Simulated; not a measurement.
# Mg_i (6-fold void) (0) in a 56-atom cell of MgSc2S4 (Fd-3m)

Wanted: the geometry of Mg_i (6-fold void) at charge 0 in MgSc2S4 (Fd-3m), and the states that it brings. We take a cell of 56 host atoms with 1 Mg put in.

Method: plane-wave PAW DFT, PBEsol; relaxation and single points of a defect supercell.

## (1) The starting structure

The cell holds 57 atoms: 9 Mg, 16 Sc and 32 S. Its edges and angles: a = 10.581 Å, b = 10.581 Å, c = 10.581 Å, α = 90.0°, β = 90.0°, γ = 90.0°. It derives from MgSc2S4 (space group Fd-3m). Nearest the centre at fractional (0.250, 0.250, 0.008): Mg57 at 0.00 Å, S49 at 2.30 Å, S29 at 2.30 Å, S25 at 2.30 Å, S53 at 2.30 Å, Sc21 at 2.34 Å, Sc17 at 2.34 Å, Mg5 at 2.56 Å.

Known beforehand: the electronic dielectric constant, 6.61, and the static one, 15.67, from a response run on this crystal (DFPT, PBEsol) at that run's own cell.

The cell's shortest repeat is 10.6 Å.

The run is spin-polarised, with the moment locked to 2 μB.

## (2) Relaxing the atoms, PBEsol

Random displacements of about 0.05 Å break the site symmetry at the start, so that the relaxation can reach a distorted minimum if there is one. Forces are taken at one point at (¼, ¼, ¼). The moment is locked at 2 μB to get this spin state; other moments, where tried, are runs of their own.

File q0_M2.relax/input.yaml:

```yaml
crystal:
  lattice:
    - [10.58071308, 0.0, 0.0]
    - [0.0, 10.58071308, 0.0]
    - [0.0, 0.0, 10.58071308]
  atoms:
    - { symbol: Mg, position: [0.0, 0.0, 0.0] }
    - { symbol: Mg, position: [0.0, 0.5, 0.5] }
    - { symbol: Mg, position: [0.5, 0.0, 0.5] }
    - { symbol: Mg, position: [0.5, 0.5, 0.0] }
    - { symbol: Mg, position: [0.25, 0.25, 0.25] }
    - { symbol: Mg, position: [0.25, 0.75, 0.75] }
    - { symbol: Mg, position: [0.75, 0.25, 0.75] }
    - { symbol: Mg, position: [0.75, 0.75, 0.25] }
    - { symbol: Sc, position: [0.125, 0.125, 0.625] }
    - { symbol: Sc, position: [0.125, 0.625, 0.125] }
    - { symbol: Sc, position: [0.625, 0.125, 0.125] }
    - { symbol: Sc, position: [0.625, 0.625, 0.625] }
    - { symbol: Sc, position: [0.375, 0.375, 0.625] }
    - { symbol: Sc, position: [0.375, 0.875, 0.125] }
    - { symbol: Sc, position: [0.875, 0.375, 0.125] }
    - { symbol: Sc, position: [0.875, 0.875, 0.625] }
    - { symbol: Sc, position: [0.375, 0.125, 0.875] }
    - { symbol: Sc, position: [0.375, 0.625, 0.375] }
    - { symbol: Sc, position: [0.875, 0.125, 0.375] }
    - { symbol: Sc, position: [0.875, 0.625, 0.875] }
    - { symbol: Sc, position: [0.125, 0.375, 0.875] }
    - { symbol: Sc, position: [0.125, 0.875, 0.375] }
    - { symbol: Sc, position: [0.625, 0.375, 0.375] }
    - { symbol: Sc, position: [0.625, 0.875, 0.875] }
    - { symbol: S, position: [0.38308278, 0.11691722, 0.11691722] }
    - { symbol: S, position: [0.38308278, 0.61691722, 0.61691722] }
    - { symbol: S, position: [0.88308278, 0.11691722, 0.61691722] }
    - { symbol: S, position: [0.88308278, 0.61691722, 0.11691722] }
    - { symbol: S, position: [0.36691722, 0.36691722, 0.86691722] }
    - { symbol: S, position: [0.36691722, 0.86691722, 0.36691722] }
    - { symbol: S, position: [0.86691722, 0.36691722, 0.36691722] }
    - { symbol: S, position: [0.86691722, 0.86691722, 0.86691722] }
    - { symbol: S, position: [0.36691722, 0.13308278, 0.63308278] }
    - { symbol: S, position: [0.36691722, 0.63308278, 0.13308278] }
    - { symbol: S, position: [0.86691722, 0.13308278, 0.13308278] }
    - { symbol: S, position: [0.86691722, 0.63308278, 0.63308278] }
    - { symbol: S, position: [0.11691722, 0.11691722, 0.38308278] }
    - { symbol: S, position: [0.11691722, 0.61691722, 0.88308278] }
    - { symbol: S, position: [0.61691722, 0.11691722, 0.88308278] }
    - { symbol: S, position: [0.61691722, 0.61691722, 0.38308278] }
    - { symbol: S, position: [0.38308278, 0.38308278, 0.38308278] }
    - { symbol: S, position: [0.38308278, 0.88308278, 0.88308278] }
    - { symbol: S, position: [0.88308278, 0.38308278, 0.88308278] }
    - { symbol: S, position: [0.88308278, 0.88308278, 0.38308278] }
    - { symbol: S, position: [0.13308278, 0.36691722, 0.63308278] }
    - { symbol: S, position: [0.13308278, 0.86691722, 0.13308278] }
    - { symbol: S, position: [0.63308278, 0.36691722, 0.13308278] }
    - { symbol: S, position: [0.63308278, 0.86691722, 0.63308278] }
    - { symbol: S, position: [0.13308278, 0.13308278, 0.86691722] }
    - { symbol: S, position: [0.13308278, 0.63308278, 0.36691722] }
    - { symbol: S, position: [0.63308278, 0.13308278, 0.36691722] }
    - { symbol: S, position: [0.63308278, 0.63308278, 0.86691722] }
    - { symbol: S, position: [0.11691722, 0.38308278, 0.11691722] }
    - { symbol: S, position: [0.11691722, 0.88308278, 0.61691722] }
    - { symbol: S, position: [0.61691722, 0.38308278, 0.61691722] }
    - { symbol: S, position: [0.61691722, 0.88308278, 0.11691722] }
  supercell: [1, 1, 1]
  defects: [{ interstitial: { symbol: Mg, position: [0.25, 0.25, 0.007651] } }]
basis:
  ecutwfc: 420
  xc_grid: 2
hamiltonian:
  xc: pbesol
kpoints:
  mp_grid: { grid: [1, 1, 1], shift: [0.25, 0.25, 0.25] }
magnetization:
  spin_polarized: true
  initial_magnetization: 2
  spin_locking: { lock_magnetization: hard }
scf:
  occupations: { method: fixed }
  max_iter: 60
output:
  forces: true
  charged_corrections: { epsilon: 6.61, static_epsilon: 15.67 }
relax:
  f_tol: 0.02
  max_steps: 80
  random_displacement: { amplitude: 0.05, seed: 7843 }
checkpoint:
  write: "../q0_M2.relax.run"
  compress: false
  write_wavefunctions: true
  write_every: 100000
```

On the command line:

```
$ dft run input.yaml --threads 4 --pin off --max-ram 14131MiB --backend cpu --events-out ev --progress --plain --runs-dir out
```

Numbers of over 12 decimals in the logs are rounded to 6 here.

What it wrote:

```text
[... repeated set-up lines and file paths are left out, and long positions are rounded to six places ...]
Engine: dft, aarch64-unknown-linux-gnu
Pseudopotentials: kind: paw
Pseudopotential: Mg, paw, valence charge 10, recommended cutoff 420 eV (normal), Mg.paw
Pseudopotential: Sc, paw, valence charge 11, recommended cutoff 420 eV (normal), Sc.paw
Pseudopotential: S, paw, valence charge 6, recommended cutoff 420 eV (normal), S.paw
Functional definition: PBEsol
  exchange = pbesol_x
  correlation = pbesol_c
Crystal: 57 atoms, lattice volume = 1184.527 Å³
Basis set: ecut = 420 eV, 23031 PW (Γ), exchange–correlation on 144×144×144 points (8 copies of the dense FFT grid, shifted against one another)
Bands: 287, of which v1, the nominal top of the filled ones, is band 229 counted from 1 (228 counted from 0)
Symmetry: 1 space group operations
k-points: 1
Non-local potential: Mg, projectors of the file, l = 0: 3, l = 1: 2, l = 2: 1
Non-local potential: Sc, projectors of the file, l = 0: 3, l = 1: 2, l = 2: 3, l = 3: 1
Non-local potential: S, projectors of the file, l = 0: 2, l = 1: 2, l = 2: 2
PAW form: soft (Blöchl's): semilocal exchange-correlation on the pseudo side does not see the compensation charge
PAW frozen core: Mg, regenerated for the run's functional, and the local potential with it (the file was generated under x = pbe(κ = 0.804, μ = 0.219515), c = pbe(β = 0.066725))
PAW frozen core: Sc, regenerated for the run's functional, and the local potential with it (the file was generated under x = pbe(κ = 0.804, μ = 0.219515), c = pbe(β = 0.066725))
PAW frozen core: S, regenerated for the run's functional, and the local potential with it (the file was generated under x = pbe(κ = 0.804, μ = 0.219515), c = pbe(β = 0.066725))
PAW one-centre angular grid: Mg, 110 points (default); XC on 64 Gauss nodes
PAW one-centre angular grid: Sc, 590 points (default); XC on 64 Gauss nodes
PAW one-centre angular grid: S, 110 points (default); XC on 64 Gauss nodes
Initial density: superposition of atomic densities (chi_scale 0.1, normalization cell, long waves kept (reshape's long-wave potential 0.16 eV rms))
Starting moments: Σ|m| = 2 μB on 57 of 57 sites
Initial wavefunctions: pseudopotential atomic-orbital guess
Functional: x = pbesol(κ = 0.804, μ = 0.123457), c = pbesol(β = 0.046)
SCF iter   1: F=—  HF=-79415.213513 eV  |F-HF|=—  |Δ(HF+E_count)|=         —  Δρ=2.50e-2 (↑2.50e-2 ↓2.04e-2)  dr2=6.06e1  dr2_m=4.33e-1  M=2.000 μB ∫|m|=2.021 μB  β_m=0.30  ethr=3.10e-3  ⟨swp⟩=5.0  Hψ=1592  notcnv=0  defer=108
preconditioner: auto → Resta (q_TF=auto, 2.329 Å⁻¹)  ε∞=6.9  [insulator: Δε(μ)=0.270 eV  Ē_g=7.130 eV  n_scr=250 (ndim 8)  ℏωp=17.3 eV  f_vac=0.000  ε∞_Penn≈6.9]
spin=Collinear: Resta preconditioning applied to the charge; magnetization (m = ρ↑ − ρ↓) channel mixes plain (no charge-response kernel on spin).
SCF iter   2: F=—  HF=-79408.198372 eV  |F-HF|=—  |Δ(HF+E_count)|=    7.02e0  Δρ=1.32e-2 (↑1.27e-2 ↓1.32e-2)  dr2=1.67e1  dr2_m=4.16e-2  M=2.000 μB ∫|m|=2.011 μB  β_m=0.41  ethr=3.10e-3  ⟨swp⟩=3.0  Hψ=972  notcnv=0  defer=108
SCF iter   3: F=—  HF=-79405.465298 eV  |F-HF|=—  |Δ(HF+E_count)|=    2.73e0  Δρ=7.87e-3 (↑7.87e-3 ↓6.83e-3)  dr2=5.08e0  dr2_m=5.28e-2  M=2.000 μB ∫|m|=2.057 μB  β_m=0.47  ethr=3.10e-3  ⟨swp⟩=3.0  Hψ=828  notcnv=0  defer=108
SCF iter   4: F=—  HF=-79404.775745 eV  |F-HF|=—  |Δ(HF+E_count)|=   6.90e-1  Δρ=4.21e-3 (↑4.21e-3 ↓2.45e-3)  dr2=7.04e-1  dr2_m=3.33e-2  M=2.000 μB ∫|m|=2.094 μB  β_m=0.53  ethr=1.11e-3  ⟨swp⟩=3.0  Hψ=746  notcnv=0  defer=111
SCF iter   5: F=—  HF=-79404.770461 eV  |F-HF|=—  |Δ(HF+E_count)|=   5.28e-3  Δρ=1.64e-3 (↑1.64e-3 ↓1.29e-3)  dr2=1.34e-1  dr2_m=3.07e-3  M=2.000 μB ∫|m|=2.124 μB  β_m=0.64  ethr=1.54e-4  ⟨swp⟩=2.5  Hψ=604  notcnv=0  defer=111
SCF iter   6: F=—  HF=-79404.798098 eV  |F-HF|=—  |Δ(HF+E_count)|=   2.76e-2  Δρ=1.34e-3 (↑1.34e-3 ↓5.73e-4)  dr2=6.74e-2  dr2_m=3.58e-3  M=2.000 μB ∫|m|=2.138 μB  β_m=0.63  ethr=2.93e-5  ⟨swp⟩=3.0  Hψ=898  notcnv=0  defer=112
SCF iter   7: F=—  HF=-79404.809697 eV  |F-HF|=—  |Δ(HF+E_count)|=   1.16e-2  Δρ=1.13e-3 (↑1.13e-3 ↓2.93e-4)  dr2=5.05e-2  dr2_m=2.81e-3  M=2.000 μB ∫|m|=2.145 μB  β_m=0.54  ethr=1.47e-5  ⟨swp⟩=4.0  Hψ=864  notcnv=0  defer=112
SCF iter   8: F=—  HF=-79404.809669 eV  |F-HF|=—  |Δ(HF+E_count)|=   2.86e-5  Δρ=5.63e-4 (↑5.63e-4 ↓2.35e-4)  dr2=1.02e-2  dr2_m=6.72e-4  M=2.000 μB ∫|m|=2.145 μB  β_m=0.65  ethr=1.10e-5  ⟨swp⟩=3.0  Hψ=551  notcnv=0  defer=112
SCF iter   9: F=—  HF=-79404.812911 eV  |F-HF|=—  |Δ(HF+E_count)|=   3.24e-3  Δρ=2.09e-4 (↑2.09e-4 ↓9.58e-5)  dr2=1.63e-3  dr2_m=8.70e-5  M=2.000 μB ∫|m|=2.143 μB  β_m=0.69  ethr=2.23e-6  ⟨swp⟩=2.0  Hψ=774  notcnv=0  defer=112
SCF iter  10: F=—  HF=-79404.814244 eV  |F-HF|=—  |Δ(HF+E_count)|=   1.33e-3  Δρ=8.33e-5 (↑8.33e-5 ↓3.32e-5)  dr2=2.40e-4  dr2_m=1.45e-5  M=2.000 μB ∫|m|=2.141 μB  β_m=0.67  ethr=3.56e-7  ⟨swp⟩=2.0  Hψ=863  notcnv=0  defer=112
SCF iter  11: F=—  HF=-79404.814280 eV  |F-HF|=—  |Δ(HF+E_count)|=   3.55e-5  Δρ=4.50e-5 (↑4.50e-5 ↓1.46e-5)  dr2=4.94e-5  dr2_m=4.99e-6  M=2.000 μB ∫|m|=2.141 μB  β_m=0.84  ethr=5.23e-8  ⟨swp⟩=2.0  Hψ=846  notcnv=0  defer=112
SCF iter  12: F=—  HF=-79404.814299 eV  |F-HF|=—  |Δ(HF+E_count)|=   1.97e-5  Δρ=3.42e-5 (↑3.42e-5 ↓5.80e-6)  dr2=3.11e-5  dr2_m=2.92e-6  M=2.000 μB ∫|m|=2.141 μB  β_m=0.92  ethr=1.08e-8  ⟨swp⟩=2.5  Hψ=925  notcnv=0  defer=112
SCF iter  13: F=—  HF=-79404.814301 eV  |F-HF|=—  |Δ(HF+E_count)|=   1.72e-6  Δρ=2.92e-5 (↑2.92e-5 ↓4.25e-6)  dr2=2.47e-5  dr2_m=2.15e-6  M=2.000 μB ∫|m|=2.141 μB  β_m=0.96  ethr=6.78e-9  ⟨swp⟩=2.5  Hψ=897  notcnv=0  defer=112
SCF iter  14: F=—  HF=-79404.814301 eV  |F-HF|=—  |Δ(HF+E_count)|=   1.48e-7  Δρ=1.88e-5 (↑1.88e-5 ↓2.70e-6)  dr2=9.33e-6  dr2_m=8.94e-7  M=2.000 μB ∫|m|=2.141 μB  β_m=0.98  ethr=2.18e-9  ⟨swp⟩=2.5  Hψ=1741  notcnv=0
SCF iter  15: F=—  HF=-79404.814302 eV  |F-HF|=—  |Δ(HF+E_count)|=   4.43e-7  Δρ=8.40e-6 (↑8.40e-6 ↓2.08e-6)  dr2=1.97e-6  dr2_m=1.66e-7  M=2.000 μB ∫|m|=2.141 μB  β_m=0.96  ethr=2.04e-9  ⟨swp⟩=3.5  Hψ=1423  notcnv=0
SCF iter  16: F=-79404.814301 eV  HF=-79404.814302 eV  |F-HF|=1.75e-7  |Δ(HF+E_count)|=   7.08e-8  Δρ=2.80e-6 (↑2.80e-6 ↓1.09e-6)  dr2=2.73e-7  dr2_m=1.64e-8  M=2.000 μB ∫|m|=2.141 μB  ethr=4.30e-10  ⟨swp⟩=3.0  Hψ=1281  notcnv=0
SCF 1 converged in 16 iterations: F = -79404.814301 eV  dr2 = 2.73e-7
  greatest PAW one-centre occupation: 1.000 electrons in one spin orbital (limit 2), on the Mg atom at site 56 (counted from 0), in its partial waves of l = 1
relax step   1: F+E_penalty+E_count = -79404.81430147 eV  Δ(F+E_penalty+E_count) = +0.000e0 eV  max|allowed force component| = 3.087e0 eV/Å  Δτ_max = 0.0000 Å  (16 SCF iters, dr2 threshold 1.00e-5 eV, accepted)
[... the SCF cycles and remarks between the steps are left out from here to the last step ...]
relax step   2: F+E_penalty+E_count = -79406.89416263 eV  Δ(F+E_penalty+E_count) = -2.080e0 eV  max|allowed force component| = 1.237e0 eV/Å  Δτ_max = 0.1989 Å  (10 SCF iters, dr2 threshold 1.00e-4 eV, accepted)
relax step   3: F+E_penalty+E_count = -79407.47389159 eV  Δ(F+E_penalty+E_count) = -5.797e-1 eV  max|allowed force component| = 2.965e-1 eV/Å  Δτ_max = 0.1976 Å  (8 SCF iters, dr2 threshold 9.56e-5 eV, accepted)
relax step   4: F+E_penalty+E_count = -79407.52113151 eV  Δ(F+E_penalty+E_count) = -4.724e-2 eV  max|allowed force component| = 1.894e-1 eV/Å  Δτ_max = 0.1315 Å  (10 SCF iters, dr2 threshold 5.49e-6 eV, accepted)
relax step   5: F+E_penalty+E_count = -79407.53753591 eV  Δ(F+E_penalty+E_count) = -1.640e-2 eV  max|allowed force component| = 3.040e-1 eV/Å  Δτ_max = 0.0600 Å  (8 SCF iters, dr2 threshold 2.24e-6 eV, accepted)
relax step   6: F+E_penalty+E_count = -79407.54696973 eV  Δ(F+E_penalty+E_count) = -9.434e-3 eV  max|allowed force component| = 6.402e-2 eV/Å  Δτ_max = 0.0365 Å  (6 SCF iters, dr2 threshold 3.77e-5 eV, accepted)
SCF iter   1: F=—  HF=-79407.549559 eV  |F-HF|=—  |Δ(HF+E_count)|=         —  Δρ=3.20e-4 (↑3.20e-4 ↓3.05e-4)  dr2=5.57e-3  dr2_m=8.45e-5  M=2.000 μB ∫|m|=2.147 μB  β_m=0.30  ethr=1.39e-5  ⟨swp⟩=5.0  Hψ=1056  notcnv=0  defer=112
SCF iter   2: F=—  HF=-79407.548893 eV  |F-HF|=—  |Δ(HF+E_count)|=   6.65e-4  Δρ=2.14e-4 (↑2.12e-4 ↓2.14e-4)  dr2=2.13e-3  dr2_m=3.14e-5  M=2.000 μB ∫|m|=2.147 μB  β_m=0.55  ethr=1.22e-6  ⟨swp⟩=1.0  Hψ=614  notcnv=0  defer=110
SCF iter   3: F=—  HF=-79407.548511 eV  |F-HF|=—  |Δ(HF+E_count)|=   3.82e-4  Δρ=5.37e-5 (↑5.37e-5 ↓4.37e-5)  dr2=1.21e-4  dr2_m=3.23e-6  M=2.000 μB ∫|m|=2.147 μB  β_m=0.56  ethr=4.64e-7  ⟨swp⟩=2.0  Hψ=822  notcnv=0  defer=107
SCF iter   4: F=—  HF=-79407.548516 eV  |F-HF|=—  |Δ(HF+E_count)|=   4.92e-6  Δρ=1.88e-5 (↑1.88e-5 ↓1.66e-5)  dr2=1.39e-5  dr2_m=2.55e-7  M=2.000 μB ∫|m|=2.147 μB  β_m=0.67  ethr=2.65e-8  ⟨swp⟩=2.5  Hψ=823  notcnv=0  defer=106
SCF iter   5: F=—  HF=-79407.549434 eV  |F-HF|=—  |Δ(HF+E_count)|=   9.18e-4  Δρ=1.16e-5 (↑1.16e-5 ↓6.11e-6)  dr2=9.21e-6  dr2_m=1.76e-7  M=2.000 μB ∫|m|=2.147 μB  β_m=0.60  ethr=3.04e-9  ⟨swp⟩=2.5  Hψ=909  notcnv=0  defer=106
SCF iter   6: F=—  HF=-79407.549434 eV  |F-HF|=—  |Δ(HF+E_count)|=   4.73e-7  Δρ=3.04e-6 (↑3.04e-6 ↓2.53e-6)  dr2=6.17e-7  dr2_m=7.71e-9  M=2.000 μB ∫|m|=2.147 μB  β_m=0.69  ethr=2.01e-9  ⟨swp⟩=2.5  Hψ=624  notcnv=0  defer=106
SCF iter   7: F=—  HF=-79407.549434 eV  |F-HF|=—  |Δ(HF+E_count)|=   1.03e-7  Δρ=2.72e-6 (↑2.72e-6 ↓1.19e-6)  dr2=3.95e-7  dr2_m=1.25e-8  M=2.000 μB ∫|m|=2.147 μB  β_m=0.64  ethr=2.18e-11  ⟨swp⟩=4.0  Hψ=1670  notcnv=0
iter 8 did not close the SCF: its close was put off for a magnetic moment that had not settled (scf_convergence_deferred on its scf_iter line)
SCF iter   8: F=-79407.549434 eV  HF=-79407.549434 eV  |F-HF|=3.64e-8  |Δ(HF+E_count)|=   6.01e-9  Δρ=1.05e-6 (↑1.05e-6 ↓5.75e-7)  dr2=6.41e-8  dr2_m=1.57e-9  M=2.000 μB ∫|m|=2.147 μB  β_m=0.64  ethr=2.18e-11  ⟨swp⟩=2.0  Hψ=1665  notcnv=0
SCF iter   9: F=-79407.549434 eV  HF=-79407.549434 eV  |F-HF|=3.30e-9  |Δ(HF+E_count)|=   3.07e-9  Δρ=4.14e-7 (↑4.14e-7 ↓2.73e-7)  dr2=1.02e-8  dr2_m=2.09e-10  M=2.000 μB ∫|m|=2.147 μB  ethr=1.40e-11  ⟨swp⟩=1.5  Hψ=1405  notcnv=0
SCF 7 converged in 9 iterations: F = -79407.549434 eV  dr2 = 1.02e-8
relax step   7: F+E_penalty+E_count = -79407.54943363 eV  Δ(F+E_penalty+E_count) = -2.464e-3 eV  max|allowed force component| = 1.098e-2 eV/Å  Δτ_max = 0.0206 Å  (9 SCF iters, accepted)
NSCF: frozen V_eff on 1 k-points
the band table was solved once a step of the walk had ended and its energy, with any forces and stress, was formed, with the checks that follow a solve (2460 applications of the Hamiltonian). They found nothing against the state; [...]
SCF converged after 9 iterations
Stability checked in part: among states of this total moment the steps that led to this state did not find it unstable. No probe was made; neither looks for a lower state of another moment (fixed_total_moment; see scf.lower_state_search)
Magnetization: 2.0000 μB (230.0000 up, 228.0000 down)
Absolute magnetization: 2.1483 μB (∫|ρ↑−ρ↓|, with the PAW one-centre terms)
Spin contamination: 0.0018 ħ² per cell (⟨S²⟩ above its minimum at these occupations)
Per-site moments (μB) at R_I (Å): [(0.00784951, 0.993456), (0.0063744, 0.993634), (0.00637967, 0.993623), [... 54 left out ...]
Free energy (F): -79407.549434 eV
Harris-Foulkes:  -79407.549434 eV  (|F-HF|=3.30e-9)
Internal energy: -79407.549434 eV  (E = F + TS)
E sigma→0 (E₀):  -79407.549434 eV
Fermi energy:    8.025420 (↑ 8.028019, ↓ 5.921232) eV
--- Per-component energies (eV) ---
  E_band       = -6065.920749
  E_kinetic    = 8334.971454
  E_local      = -34946.311982  (includes V_loc(G=0)·N_el)
  E_nonlocal   = 3079.254528
  E_hartree    = 12472.091415
  E_xc         = -5032.343313
  E_vxc        = -5246.497778  (∫ρ·V_xc dr)
  E_paw        = -36124.141122  (= ΣΔE_a)
  E_vpaw       = -2231.519425  (= ΣTr[D̂ρ^β])
  E_aug_tail   = 0.000183  (compensation charges beyond the density's cutoff)
  E_ewald      = -27195.647136
  E_core_change = 4.576539  (= ΣΔE_core)
  E_smearing   = -0.000000  (= −TS)
  E_closure    = -0.000000  (closes the sum)
  Σ components = -79407.549434   (vs F -79407.549434, Δ=0.00e0)
--- Forces (eV/Å), atoms counted from 1 ---
  atom   1  Mg    -0.00173983    -0.00130129     0.00381229
  atom   2  Mg     0.00105757    -0.00075305    -0.00197786
  [... 1 atom left out ...]
  atom   4  Mg     0.00145008     0.00187608     0.00189678
  atom   5  Mg     0.00110824     0.00184035    -0.00185145
  [... 11 atoms left out ...]
  atom  17  Sc     0.00245927    -0.00585495    -0.00010153
  [... 3 atoms left out ...]
  atom  21  Sc    -0.00298528     0.00169059    -0.00030465
  [... 3 atoms left out ...]
  atom  25  S      0.00440533    -0.00230243    -0.00570568
  [... 3 atoms left out ...]
  atom  29  S      0.00918776     0.01097831    -0.00322694
  [... 19 atoms left out ...]
  atom  49  S     -0.00645528    -0.00537129    -0.00534517
  [... 3 atoms left out ...]
  atom  53  S     -0.00218207     0.00449559    -0.00519351
  [... 3 atoms left out ...]
  atom  57  Mg    -0.00005095    -0.00393010     0.00660859
  max |Σ_I F_I| component: 2.10e-5 eV/Å
--- Band table (eV) ---
  k-point 0 ↑: bands = ["-68.5100", "-68.2630", "-68.2546", "-68.2290", [... 279 left out ...] "10.3427", "10.3612", "10.3876", "10.4199"]
  k-point 0 ↓: bands = ["-68.5062", "-68.2597", "-68.2507", "-68.2263", [... 279 left out ...] "10.3842", "10.4005", "10.4275", "10.4724"]
--- Relaxed structure (7 steps of the walk, 7 accepted, 0 SCFs on fresh bases) ---
  F+E_penalty+E_count = -79407.54943363 eV   max|allowed force component| = 1.098e-2 eV/Å
  atoms:
    - { symbol: Mg, position: [-0.000356, -0.000558, -0.001089] }
    - { symbol: Mg, position: [-0.005581, 0.505882, 0.495906] }
    [... 1 atom left out ...]
    - { symbol: Mg, position: [0.501095, 0.500895, -0.001564] }
    - { symbol: Mg, position: [0.250063, 0.249717, 0.290845] }
    [... 11 atoms left out ...]
    - { symbol: Sc, position: [0.392178, 0.107498, 0.845735] }
    [... 3 atoms left out ...]
    - { symbol: Sc, position: [0.107615, 0.391987, 0.845622] }
    [... 3 atoms left out ...]
    - { symbol: S, position: [0.384419, 0.116174, 0.131394] }
    [... 3 atoms left out ...]
    - { symbol: S, position: [0.364286, 0.364110, 0.865327] }
    [... 19 atoms left out ...]
    - { symbol: S, position: [0.136377, 0.136187, 0.865405] }
    [... 3 atoms left out ...]
    - { symbol: S, position: [0.116332, 0.384244, 0.131573] }
    [... 3 atoms left out ...]
    - { symbol: Mg, position: [0.250570, 0.250513, 0.024617] }
```

Run time: 4.9 min. Hardware: 4 threads of Arm Neoverse V1, shared host; peak memory 3.5 GiB; 19 min of CPU time.

Relaxation path:

```
step  energy less that of the first step (eV)  largest force component (eV/Å)
   1                                   0.0000                          3.0866
   2                                  -2.0799                          1.2370
   3                                  -2.6596                          0.2965
   4                                  -2.7068                          0.1894
   5                                  -2.7232                          0.3040
   6                                  -2.7327                          0.0640
   7                                  -2.7351                          0.0110
```

The atoms that moved most (Å, from the sites as typed, ahead of the random displacement, the mean shift of all atoms taken out):

```
atom      dx      dy      dz  length
 Mg5  -0.002  -0.004   0.431   0.431
Sc21  -0.187   0.179  -0.312   0.405
Sc17   0.179  -0.186  -0.310   0.404
Mg57   0.003   0.005   0.179   0.179
 S45   0.000  -0.004  -0.172   0.172
 S33  -0.004   0.000  -0.172   0.172
 S53  -0.009   0.011   0.154   0.155
 S25   0.011  -0.009   0.152   0.153
```

The largest force component ends at 0.0110 eV/Å, within the tolerance of 0.02 eV/Å. The energy fell by 2.74 eV, counted from the randomly displaced start.

Neighbours of Mg57 at the end:

| atom | distance (Å) |
| --- | --- |
| S53 | 2.302 |
| S25 | 2.303 |
| S29 | 2.394 |
| S49 | 2.400 |
| Mg5 | 2.817 |
| Sc21 | 2.849 |
| Sc17 | 2.849 |
| Mg4 | 3.758 |
| Mg1 | 3.766 |

(Part 1 of 2 ends here.)

[Logs are printed without paths, hosts, clocks, repeated set-up lines and the standing remarks that a program may print on its own settings, such as how far it seeks lower states.]

[Hosts, paths, dates, database ids (printed as entryN), source tags and the programs' standing remarks are cut or masked in the printed files.]

[A defect's name tells the site on which it was built; relaxed atoms can leave that site.]

[For some hosts the program warned that the k-mesh of the response run may be too coarse for force constants and the static dielectric constant; such warnings are not shown here.]
